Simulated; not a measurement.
# Collinear magnetic orders of SrLaMnO4

A self-consistent run ends on one state, which hangs on the start. Several orders of SrLaMnO4 are therefore started and their energies compared.

Main program and level: unnamed code; PBEsol; plane-wave spin-polarised DFT, collinear, default PAW files, self-consistent single point.

**1. The starting structure**

Symmetry: I4mm, No. 107, tetragonal system. Conventional cell: a = 3.890 Å, b = 3.890 Å, c = 12.867 Å, α = 90.00°, β = 90.00°, γ = 90.00°. Nearest to Sr lie 9 O at 2.43 to 2.78 Å. Nearest to La lie 9 O at 2.32 to 2.77 Å. Nearest to Mn lie 6 O at 1.95 to 2.23 Å. O has 2 Mn at 1.95 Å and 2 La at 2.63 Å and 2 Sr at 2.73 Å nearest. Nearest to O lie 1 Mn at 2.20 Å and 1 Sr at 2.43 Å and 4 La at 2.77 Å. O has 1 Mn at 2.23 Å and 1 La at 2.32 Å and 4 Sr at 2.78 Å nearest. Farther neighbours and most contacts between anions are not listed.

**2. Run 1 (ferro +)**

The first start has every moment pointing the same way.

input.yaml

```yaml
crystal:
  lattice:
    - [-1.9448635, 1.9448635, 6.433409]
    - [1.9448635, -1.9448635, 6.433409]
    - [1.9448635, 1.9448635, -6.433409]
  atoms:
    - { symbol: Sr, position: [0.643203, 0.643203, 0.0] }
    - { symbol: La, position: [0.3565635, 0.3565635, 0.0] }
    - { symbol: Mn, position: [0.0028305, 0.0028305, 0.0], spin: 4.5 }
    - { symbol: O, position: [0.994427, 0.494427, 0.5] }
    - { symbol: O, position: [0.494427, 0.994427, 0.5] }
    - { symbol: O, position: [0.832193, 0.832193, 0.0] }
    - { symbol: O, position: [0.1763585, 0.1763585, 0.0] }
magnetization:
  spin_polarized: true
kpoints:
  mp_grid: { grid: [8, 8, 8] }
hamiltonian:
  xc: pbesol
scf:
  occupations: { method: fermi_dirac, width: 0.02 }
  lower_state_search: "off"
checkpoint:
  write: ground.run
  compress: false
  write_wavefunctions: false
  write_every: 100000
```

On the command line:

```sh
> dft run input.yaml --threads 4 --pin off --max-ram 8192MiB --backend cpu --events-out ev --progress --plain --runs-dir out
```

Numbers of over 12 decimals in the logs are rounded to 6 here.

Log:

```text
basis.fft_grid_basis auto: the FFT boxes are laid along the combinations [[1, 0, 1], [0, 1, 1], [0, 0, 1]] of the cell's own vectors, 3.890, 3.890 and 6.997 Å long. The dense box has 27×27×48 points. Along the cell's own vectors, as sized, it would have 48×48×48, 3.16 times as many. Of the 8 symmetry operations that the crystal satisfies within crystal.symmetry.tolerance (time reversal apart; of a slab, those that ke [...]
Engine: dft, aarch64-unknown-linux-gnu
Pseudopotentials: kind: paw
Pseudopotential: Sr, paw, valence charge 10, recommended cutoff 420 eV (normal), Sr.paw
Pseudopotential: La, paw, valence charge 11, recommended cutoff 420 eV (normal), La.paw
Pseudopotential: Mn, paw, valence charge 15, recommended cutoff 420 eV (normal), Mn.paw
Pseudopotential: O, paw, valence charge 6, recommended cutoff 420 eV (normal), O.paw
Functional definition: PBEsol
  exchange = pbesol_x
  correlation = pbesol_c
Crystal: 7 atoms, lattice volume = 97.337 Å³
Basis set: ecut = 420 eV, 1929 PW (Γ), FFT grids on a1+a3, a2+a3, a3
Bands: 40, of which v1, the nominal top of the filled ones, is band 30 counted from 1 (29 counted from 0)
Symmetry: 8 space group operations
Space group: I4mm (ITA 107), of the structure as read, at distance tolerance 4.6e-5 Å
Magnetic group: BNS 107.227 (UNI 887), of the structure as read, at distance tolerance 4.6e-5 Å
k-points: 59 of 512 (time reversal used)
Non-local potential: Sr, projectors of the file, l = 0: 3, l = 1: 2, l = 2: 2
Non-local potential: La, projectors of the file, l = 0: 3, l = 1: 2, l = 2: 2, l = 3: 3
Non-local potential: Mn, projectors of the file, l = 0: 3, l = 1: 2, l = 2: 3, l = 3: 1
Non-local potential: O, projectors of the file, l = 0: 2, l = 1: 2, l = 2: 1
PAW form: soft (Blöchl's): semilocal exchange-correlation on the pseudo side does not see the compensation charge
PAW frozen core: Sr, regenerated for the run's functional, and the local potential with it (the file was generated under x = pbe(κ = 0.804, μ = 0.219515), c = pbe(β = 0.066725))
PAW frozen core: La, regenerated for the run's functional, and the local potential with it (the file was generated under x = pbe(κ = 0.804, μ = 0.219515), c = pbe(β = 0.066725))
PAW frozen core: Mn, regenerated for the run's functional, and the local potential with it (the file was generated under x = pbe(κ = 0.804, μ = 0.219515), c = pbe(β = 0.066725))
PAW frozen core: O, regenerated for the run's functional, and the local potential with it (the file was generated under x = pbe(κ = 0.804, μ = 0.219515), c = pbe(β = 0.066725))
PAW one-centre angular grid: Sr, 110 points (default); XC on 64 Gauss nodes
PAW one-centre angular grid: La, 590 points (default); XC on 64 Gauss nodes
PAW one-centre angular grid: Mn, 590 points (default); XC on 64 Gauss nodes
PAW one-centre angular grid: O, 110 points (default); XC on 64 Gauss nodes
Initial density: superposition of atomic densities (chi_scale 0.1, normalization cell, long waves kept (reshape's long-wave potential 0.07 eV rms))
Starting moments: Σ|m| = 4.5 μB on 1 of 7 sites
Initial wavefunctions: pseudopotential atomic-orbital guess
Functional: x = pbesol(κ = 0.804, μ = 0.123457), c = pbesol(β = 0.046)
SCF iter   1: F=—  HF=-15776.140227 eV  |F-HF|=—  |Δ(HF+E_count)|=         —  Δρ=7.17e-2 (↑5.18e-2 ↓7.17e-2)  dr2=1.20e1  dr2_m=3.32e-1  M=3.959 μB ∫|m|=4.049 μB  β_m=0.30  ethr=3.10e-3  ⟨swp⟩=7.7  Hψ=20469  notcnv=0
preconditioner: auto → Kerker (q_TF=auto, 2.517 Å⁻¹)  [metal: Δε(μ)=0.041 eV  Ē_g=10.703 eV  σ=0.020 eV  W_gap=0.45  n_scr=32 (ndim 8)  ℏωp=26.1 eV  f_vac=0.000  D(μ)=1.11/eV (n_scr^D=2)]
spin=Collinear: Kerker preconditioning applied to the charge; magnetization (m = ρ↑ − ρ↓) channel mixes plain (no charge-response kernel on spin).
SCF iter   2: F=—  HF=-15774.430846 eV  |F-HF|=—  |Δ(HF+E_count)|=    1.71e0  Δρ=2.57e-2 (↑2.57e-2 ↓1.93e-2)  dr2=1.16e0  dr2_m=2.13e-1  M=4.000 μB ∫|m|=4.106 μB  β_m=0.30  ethr=3.10e-3  ⟨swp⟩=3.3  Hψ=11254  notcnv=0  defer=250
Mixer restart at iter 2: flushing history
preconditioner: auto → Resta (q_TF=auto, 2.517 Å⁻¹)  ε∞=6.2  [insulator: Δε(μ)=0.057 eV  Ē_g=11.450 eV  σ=0.020 eV  W_gap=0.61  n_scr=32 (ndim 8)  ℏωp=26.1 eV  f_vac=0.000  D(μ)=0.71/eV (n_scr^D=2)  ε∞_Penn≈6.2]
spin=Collinear: Resta preconditioning applied to the charge; magnetization (m = ρ↑ − ρ↓) channel mixes plain (no charge-response kernel on spin).
spin-set hold released at iteration 2 (the charge has settled, or the pull on large starting moments outlasts its swing): the magnetisation degrees of freedom join the quasi-Newton model from the next iteration; the mixer history was flushed
SCF iter   3: F=—  HF=-15774.382560 eV  |F-HF|=—  |Δ(HF+E_count)|=   4.83e-2  Δρ=1.72e-2 (↑1.72e-2 ↓1.40e-2)  dr2=5.77e-1  dr2_m=1.04e-1  M=4.000 μB ∫|m|=4.099 μB  β_m=0.62  ethr=1.93e-3  ⟨swp⟩=2.6  Hψ=7433  notcnv=0  defer=344
SCF iter   4: F=—  HF=-15774.392618 eV  |F-HF|=—  |Δ(HF+E_count)|=   1.01e-2  Δρ=6.51e-3 (↑6.51e-3 ↓4.84e-3)  dr2=8.17e-2  dr2_m=6.60e-3  M=4.000 μB ∫|m|=4.081 μB  β_m=0.60  ethr=9.62e-4  ⟨swp⟩=3.3  Hψ=10013  notcnv=0  defer=405
SCF iter   5: F=—  HF=-15774.387790 eV  |F-HF|=—  |Δ(HF+E_count)|=   4.83e-3  Δρ=2.11e-3 (↑1.69e-3 ↓2.11e-3)  dr2=1.07e-2  dr2_m=4.42e-4  M=3.999 μB ∫|m|=4.077 μB  β_m=0.68  ethr=1.36e-4  ⟨swp⟩=3.6  Hψ=9086  notcnv=0  defer=478
SCF iter   6: F=—  HF=-15774.389855 eV  |F-HF|=—  |Δ(HF+E_count)|=   2.06e-3  Δρ=1.37e-3 (↑1.37e-3 ↓1.05e-3)  dr2=4.75e-3  dr2_m=7.79e-5  M=3.999 μB ∫|m|=4.075 μB  β_m=0.65  ethr=1.78e-5  ⟨swp⟩=2.3  Hψ=7744  notcnv=0  defer=506
SCF iter   7: F=—  HF=-15774.390078 eV  |F-HF|=—  |Δ(HF+E_count)|=   2.23e-4  Δρ=6.21e-4 (↑6.21e-4 ↓4.58e-4)  dr2=1.13e-3  dr2_m=2.11e-5  M=3.998 μB ∫|m|=4.073 μB  β_m=0.60  ethr=7.91e-6  ⟨swp⟩=2.2  Hψ=7162  notcnv=0  defer=509
SCF iter   8: F=—  HF=-15774.390015 eV  |F-HF|=—  |Δ(HF+E_count)|=   6.31e-5  Δρ=1.74e-4 (↑1.74e-4 ↓1.60e-4)  dr2=1.29e-4  dr2_m=9.41e-7  M=3.999 μB ∫|m|=4.074 μB  β_m=0.73  ethr=1.88e-6  ⟨swp⟩=2.3  Hψ=6155  notcnv=0  defer=509
SCF iter   9: F=—  HF=-15774.390060 eV  |F-HF|=—  |Δ(HF+E_count)|=   4.50e-5  Δρ=5.03e-5 (↑4.86e-5 ↓5.03e-5)  dr2=1.30e-5  dr2_m=2.31e-7  M=3.999 μB ∫|m|=4.074 μB  β_m=0.82  ethr=2.16e-7  ⟨swp⟩=2.0  Hψ=6562  notcnv=0  defer=509
SCF iter  10: F=—  HF=-15774.390067 eV  |F-HF|=—  |Δ(HF+E_count)|=   6.34e-6  Δρ=3.46e-5 (↑3.28e-5 ↓3.46e-5)  dr2=4.25e-6  dr2_m=3.82e-8  M=3.999 μB ∫|m|=4.074 μB  β_m=0.83  ethr=2.17e-8  ⟨swp⟩=2.0  Hψ=6879  notcnv=0  defer=512
SCF iter  11: F=—  HF=-15774.390067 eV  |F-HF|=—  |Δ(HF+E_count)|=   2.96e-7  Δρ=2.66e-5 (↑2.66e-5 ↓2.66e-5)  dr2=2.45e-6  dr2_m=9.31e-9  M=3.999 μB ∫|m|=4.074 μB  β_m=0.69  ethr=7.09e-9  ⟨swp⟩=2.0  Hψ=6772  notcnv=0  defer=512
SCF iter  12: F=-15774.390066 eV  HF=-15774.390066 eV  |F-HF|=2.79e-8  |Δ(HF+E_count)|=   3.90e-7  Δρ=5.14e-6 (↑5.14e-6 ↓3.50e-6)  dr2=7.15e-8  dr2_m=2.48e-9  M=3.999 μB ∫|m|=4.074 μB  ethr=1.67e-10  ⟨swp⟩=9.8  Hψ=20606  notcnv=0
SCF 1 converged in 12 iterations: F = -15774.390066 eV  dr2 = 7.15e-8
  greatest PAW one-centre occupation: 1.002 electrons in one spin orbital (limit 2), on the Mn atom at site 2 (counted from 0), in its partial waves of l = 1
SCF converged after 12 iterations
Magnetization: 3.9989 μB (31.9994 up, 28.0006 down)
Absolute magnetization: 4.0809 μB (∫|ρ↑−ρ↓|, with the PAW one-centre terms)
Spin contamination: 0.0427 ħ² per cell (⟨S²⟩ above its minimum at these occupations)
Per-site moments (μB) at R_I (Å): [(0.00271388, 1.003076), (0.013620, 0.956449), (3.187860, 0.803495), (0.067305, 0.803495), (0.067305, 0.803495), (0.033193, 0.905669), (0.043623, 0.921011)]
Free energy (F): -15774.390066 eV
Harris-Foulkes:  -15774.390066 eV  (|F-HF|=2.79e-8)
Internal energy: -15774.388954 eV  (E = F + TS)
E sigma→0 (E₀):  -15774.389510 eV
Entropy (-TS):   -0.001112 eV (-0.159 meV/atom)
Fermi energy:    11.731452 eV
--- Per-component energies (eV) ---
  E_band       = -327.916632
  E_kinetic    = 1432.394826
  E_local      = -4979.595603  (includes V_loc(G=0)·N_el)
  E_nonlocal   = 740.612727
  E_hartree    = 1926.492239
  E_xc         = -714.639417
  E_vxc        = -828.320132  (∫ρ·V_xc dr)
  E_paw        = -9852.843663  (= ΣΔE_a)
  E_vpaw       = -545.989179  (= ΣTr[D̂ρ^β])
  E_aug_tail   = 0.009596  (compensation charges beyond the density's cutoff)
  E_ewald      = -4327.434318
  E_core_change = 0.614659  (= ΣΔE_core)
  E_smearing   = -0.001112  (= −TS)
  E_closure    = 0.000000  (closes the sum)
  Σ components = -15774.390066   (vs F -15774.390066, Δ=0.00e0)
```

Elapsed: 19 s, on 4 threads of Arm Neoverse V1, shared host; peak memory 0.62 GiB; 63 s of CPU time.

Reading the cycles: dr2 is the Hartree energy of the density residual (eV), the measure of convergence; HF is the Harris–Foulkes estimate of the energy, which meets the free energy F at convergence.

Site moment by atom:

| atom | site moment (μB) |
| --- | --- |
| Sr1 | 0.00 |
| La2 | 0.01 |
| Mn3 | 3.19 |
| O4 | 0.07 |
| O5 | 0.07 |
| O6 | 0.03 |
| O7 | 0.04 |

The run ends ferromagnetic, with moments up to 3.19 μB.

**3. Start 2: antiferro q=(0,0,1/2) +−**

Wavevectors q are in fractions of the reciprocal vectors of the first cell as typed.

Opposed moments come next; the k mesh has the same density, so that energies compare.

The cell is doubled to 14 atoms to hold this order.

input.yaml

```yaml
crystal:
  lattice:
    - [-1.9448635, 1.9448635, 6.433409]
    - [1.9448635, -1.9448635, 6.433409]
    - [3.889727, 3.889727, -12.866818]
  atoms:
    - { symbol: Sr, position: [0.643203, 0.643203, 0.0] }
    - { symbol: Sr, position: [0.643203, 0.643203, 0.5] }
    - { symbol: La, position: [0.3565635, 0.3565635, 0.0] }
    - { symbol: La, position: [0.3565635, 0.3565635, 0.5] }
    - { symbol: Mn, position: [0.0028305, 0.0028305, 0.0], spin: 4.5 }
    - { symbol: Mn, position: [0.0028305, 0.0028305, 0.5], spin: -4.5 }
    - { symbol: O, position: [0.994427, 0.494427, 0.25] }
    - { symbol: O, position: [0.994427, 0.494427, 0.75] }
    - { symbol: O, position: [0.494427, 0.994427, 0.25] }
    - { symbol: O, position: [0.494427, 0.994427, 0.75] }
    - { symbol: O, position: [0.832193, 0.832193, 0.0] }
    - { symbol: O, position: [0.832193, 0.832193, 0.5] }
    - { symbol: O, position: [0.1763585, 0.1763585, 0.0] }
    - { symbol: O, position: [0.1763585, 0.1763585, 0.5] }
magnetization:
  spin_polarized: true
kpoints:
  mp_grid: { grid: [8, 8, 4] }
hamiltonian:
  xc: pbesol
scf:
  occupations: { method: fermi_dirac, width: 0.02 }
  lower_state_search: "off"
checkpoint:
  write: ground.run
  compress: false
  write_wavefunctions: false
  write_every: 100000
```

Log:

```text
[...]
Crystal: 14 atoms, lattice volume = 194.675 Å³
Basis set: ecut = 420 eV, 3807 PW (Γ), FFT grids on a1+a2+a3, a2, −a1+a2
Bands: 79, of which v1, the nominal top of the filled ones, is band 60 counted from 1 (59 counted from 0)
Symmetry: 4 space group operations
[...]
k-points: 55 of 256 (time reversal used)
[...]
Starting moments: Σ|m| = 9 μB on 2 of 14 sites
Starting magnetic order: antiferromagnet; a translation exchanges its spin sublattices: spin-degenerate at every k-point
[...]
SCF iter   1: F=—  HF=-31551.984332 eV  |F-HF|=—  |Δ(HF+E_count)|=         —  Δρ=6.57e-2 (↑6.57e-2 ↓6.57e-2)  dr2=2.57e1  dr2_m=1.03e0  M=0.000 μB ∫|m|=7.214 μB  β_m=0.30  ethr=3.10e-3  ⟨swp⟩=6.1  Hψ=17895  notcnv=0
[...]
SCF iter  16: F=-31548.493484 eV  HF=-31548.493484 eV  |F-HF|=5.17e-9  |Δ(HF+E_count)|=   1.12e-8  Δρ=1.15e-6 (↑1.15e-6 ↓1.15e-6)  dr2=1.30e-8  dr2_m=9.69e-11  M=0.000 μB ∫|m|=7.381 μB  ethr=8.33e-11  ⟨swp⟩=1.5  Hψ=9713  notcnv=0
SCF 1 converged in 16 iterations: F = -31548.493484 eV  dr2 = 1.30e-8
[...]
SCF converged after 16 iterations
Magnetization: 0.0000 μB (60.0000 up, 60.0000 down)
Absolute magnetization: 7.3828 μB (∫|ρ↑−ρ↓|, with the PAW one-centre terms)
[...]
Per-site moments (μB) at R_I (Å): [(0.00287589, 1.003076), (-0.00287589, 1.003076), (0.00612764, 0.956449), (-0.00612764, 0.956449), (2.968357, 0.803495), (-2.968357, 0.803495), (-2.8240720353613714e-17, 0.803495), (-3.2478887755508784e-17, 0.803495), (-1.488199086171812e-17, 0.803495), (8.296488367828247e-18, 0.803495), (0.054756, 0.905669), (-0.054756, 0.905669), (0.054082, 0.921011), (-0.054082, 0.921011)]
Free energy (F): -31548.493484 eV
[...]
Internal energy: -31548.486959 eV  (E = F + TS)
E sigma→0 (E₀):  -31548.490222 eV
Entropy (-TS):   -0.006525 eV (-0.466 meV/atom)
Fermi energy:    11.577082 eV
[...]
```

Run time: 36 s. Hardware: 4 threads; peak memory 1.2 GiB; 2.3 min of CPU time.

Site moment by atom:

| atom | site moment (μB) |
| --- | --- |
| Sr1 | 0.00 |
| Sr2 | 0.00 |
| La3 | 0.01 |
| La4 | -0.01 |
| Mn5 | 2.97 |
| Mn6 | -2.97 |
| O7 | 0.00 |
| O8 | 0.00 |
| O9 | 0.00 |
| O10 | 0.00 |
| O11 | 0.05 |
| O12 | -0.05 |
| O13 | 0.05 |
| O14 | -0.05 |

The run ends antiferromagnetic, with moments up to 2.97 μB, 20.5 meV an atom above the first run in free energy.

**4. Start 3: antiferro q=(0,1/2,0) +−**

A self-consistent run from these starting moments shows which magnetic state they lead to.

The cell is doubled to 14 atoms to hold this order.

This run holds the same structure in another cell (b 6.997 → 13.993 Å, c 13.993 → 6.997 Å).

input.yaml

```yaml
crystal:
  lattice:
    - [-1.9448635, 1.9448635, 6.433409]
    - [3.889727, -3.889727, 12.866818]
    - [1.9448635, 1.9448635, -6.433409]
  atoms:
    - { symbol: Sr, position: [0.643203, 0.3216015, 0.0] }
    - { symbol: Sr, position: [0.643203, 0.8216015, 0.0] }
    - { symbol: La, position: [0.3565635, 0.17828175, 0.0] }
    - { symbol: La, position: [0.3565635, 0.67828175, 0.0] }
    - { symbol: Mn, position: [0.0028305, 0.00141525, 0.0], spin: 4.5 }
    - { symbol: Mn, position: [0.0028305, 0.50141525, 0.0], spin: -4.5 }
    - { symbol: O, position: [0.994427, 0.2472135, 0.5] }
    - { symbol: O, position: [0.994427, 0.7472135, 0.5] }
    - { symbol: O, position: [0.494427, 0.4972135, 0.5] }
    - { symbol: O, position: [0.494427, 0.9972135, 0.5] }
    - { symbol: O, position: [0.832193, 0.4160965, 0.0] }
    - { symbol: O, position: [0.832193, 0.9160965, 0.0] }
    - { symbol: O, position: [0.1763585, 0.08817925, 0.0] }
    - { symbol: O, position: [0.1763585, 0.58817925, 0.0] }
magnetization:
  spin_polarized: true
kpoints:
  mp_grid: { grid: [8, 4, 8] }
hamiltonian:
  xc: pbesol
scf:
  occupations: { method: fermi_dirac, width: 0.02 }
  lower_state_search: "off"
checkpoint:
  write: ground.run
  compress: false
  write_wavefunctions: false
  write_every: 100000
```

Log:

```text
[...]
Crystal: 14 atoms, lattice volume = 194.675 Å³
Basis set: ecut = 420 eV, 3823 PW (Γ), FFT grids on a1+a3, a2+2a3, a3
Bands: 79, of which v1, the nominal top of the filled ones, is band 60 counted from 1 (59 counted from 0)
Symmetry: 2 space group operations
[...]
k-points: 78 of 256 (time reversal used)
[...]
Free energy (F): -31548.643854 eV
[...]
Internal energy: -31548.637715 eV  (E = F + TS)
E sigma→0 (E₀):  -31548.640784 eV
Entropy (-TS):   -0.006139 eV (-0.438 meV/atom)
Fermi energy:    11.602425 eV
[...]
[key lines of the parts left out:]
SCF converged after 15 iterations
Magnetization: 0.0000 μB (60.0000 up, 60.0000 down)
```

Run time: 47 s. Hardware: 4 threads; peak memory 1.6 GiB; 3.1 min of CPU time.

Site moment by atom:

| atom | site moment (μB) |
| --- | --- |
| Sr1 | 0.00 |
| Sr2 | 0.00 |
| La3 | 0.01 |
| La4 | -0.01 |
| Mn5 | 3.08 |
| Mn6 | -3.08 |
| O7 | 0.00 |
| O8 | 0.00 |
| O9 | -0.06 |
| O10 | 0.06 |
| O11 | -0.04 |
| O12 | 0.04 |
| O13 | 0.04 |
| O14 | -0.04 |

The run ends antiferromagnetic, with moments up to 3.08 μB, 9.73 meV an atom above the first run in free energy.

**5. Ranking**

Lowest of the starts tried; no proof of the ground state. Ranking, by row:

| typed order | final state | order kept | energy over the lowest (meV an atom) | energy (meV a magnetic atom) | largest moment (μB) | net moment (μB a cell) | atoms |
| --- | --- | --- | --- | --- | --- | --- | --- |
| ferro + | ferromagnetic | yes | 0 | 0 | 3.188 | 3.999 | 7 |
| antiferro q=(0,1/2,0) +- | antiferromagnetic | yes | 9.734 | 68.14 | 3.084 | 0 | 14 |
| antiferro q=(0,0,1/2) +- | antiferromagnetic | yes | 20.48 | 143.3 | 2.968 | 0 | 14 |

**6. Check by the couplings**

Couplings from a run on the lowest state (constrained moments), the nearest shells, then any above a tenth of the largest J:

| pair | distance (Å) | mean J (meV) | range within the shell (meV) |
| --- | --- | --- | --- |
| Mn–Mn | 3.89 | 4.45 | 0 |
| Mn–Mn | 5.50 | -0.331 | 0 |
| Mn–Mn | 7.00 | 0.130 | 0 |
| Mn–Mn | 7.78 | 0.348 | 0 |
| Mn–Mn | 8.70 | -0.0226 | 0 |
| Mn–Mn | 8.90 | -0.0297 | 0 |
| Mn–Mn | 10.46 | 0.00553 | 0 |
| Mn–Mn | 11.00 | 0.0191 | 0 |

With E = −Σ J e·e over ordered pairs, summed pair by pair out to 11.67 Å, the orders cost (meV a magnetic atom):

| typed order | self-consistent | from the couplings |
| --- | --- | --- |
| ferro + | 0.0 | 0.0 |
| antiferro q=(0,1/2,0) +- | 68.1 | 14.4 |
| antiferro q=(0,0,1/2) +- | 143.3 | 33.4 |

**7. What came out**

| Property | Result |
| --- | --- |
| lowest state found | ferromagnetic (typed ferro +) |
| largest site moment in that state | 3.19 μB |
| net moment a cell in that state | 4 μB |
| next state | antiferromagnetic, 68.1 meV a magnetic atom higher |

What this shows: Of the runs that finished, the ferromagnetic state from the start «ferro +» lies lowest, with moments up to 3.19 μB, 68 meV a magnetic atom below the next, an antiferromagnetic state. The couplings rank the orders as the self-consistent runs do; the largest miss is 110 meV, on an order at 143 meV.

Caveats: Only free energies at a smearing of 0.02 eV are compared; with states at the Fermi level the differences shift at zero width. Only 3 distinct collinear end states were compared; further patterns, canted and longer-period orders are not in the ranking. The cell is a computed entry of a database, at its computed volume; whether it is the phase that this substance takes at low temperature was not checked, so the results belong to this structure alone. The program's own search for lower states was off in the run that this rests on.

[Logs and program files are shortened in this print: banners, set-up blocks, solver, clock and traceback lines can be left out without a mark of their own.]

[Logs are printed without paths, hosts, clocks, repeated set-up lines and the standing remarks that a program may print on its own settings, such as how far it seeks lower states.]

[Hosts, paths, dates, database ids (printed as entryN), source tags and the programs' standing remarks are cut or masked in the printed files.]

[Where a cell is said to come from a database of computed structures, the database is the Materials Project.]
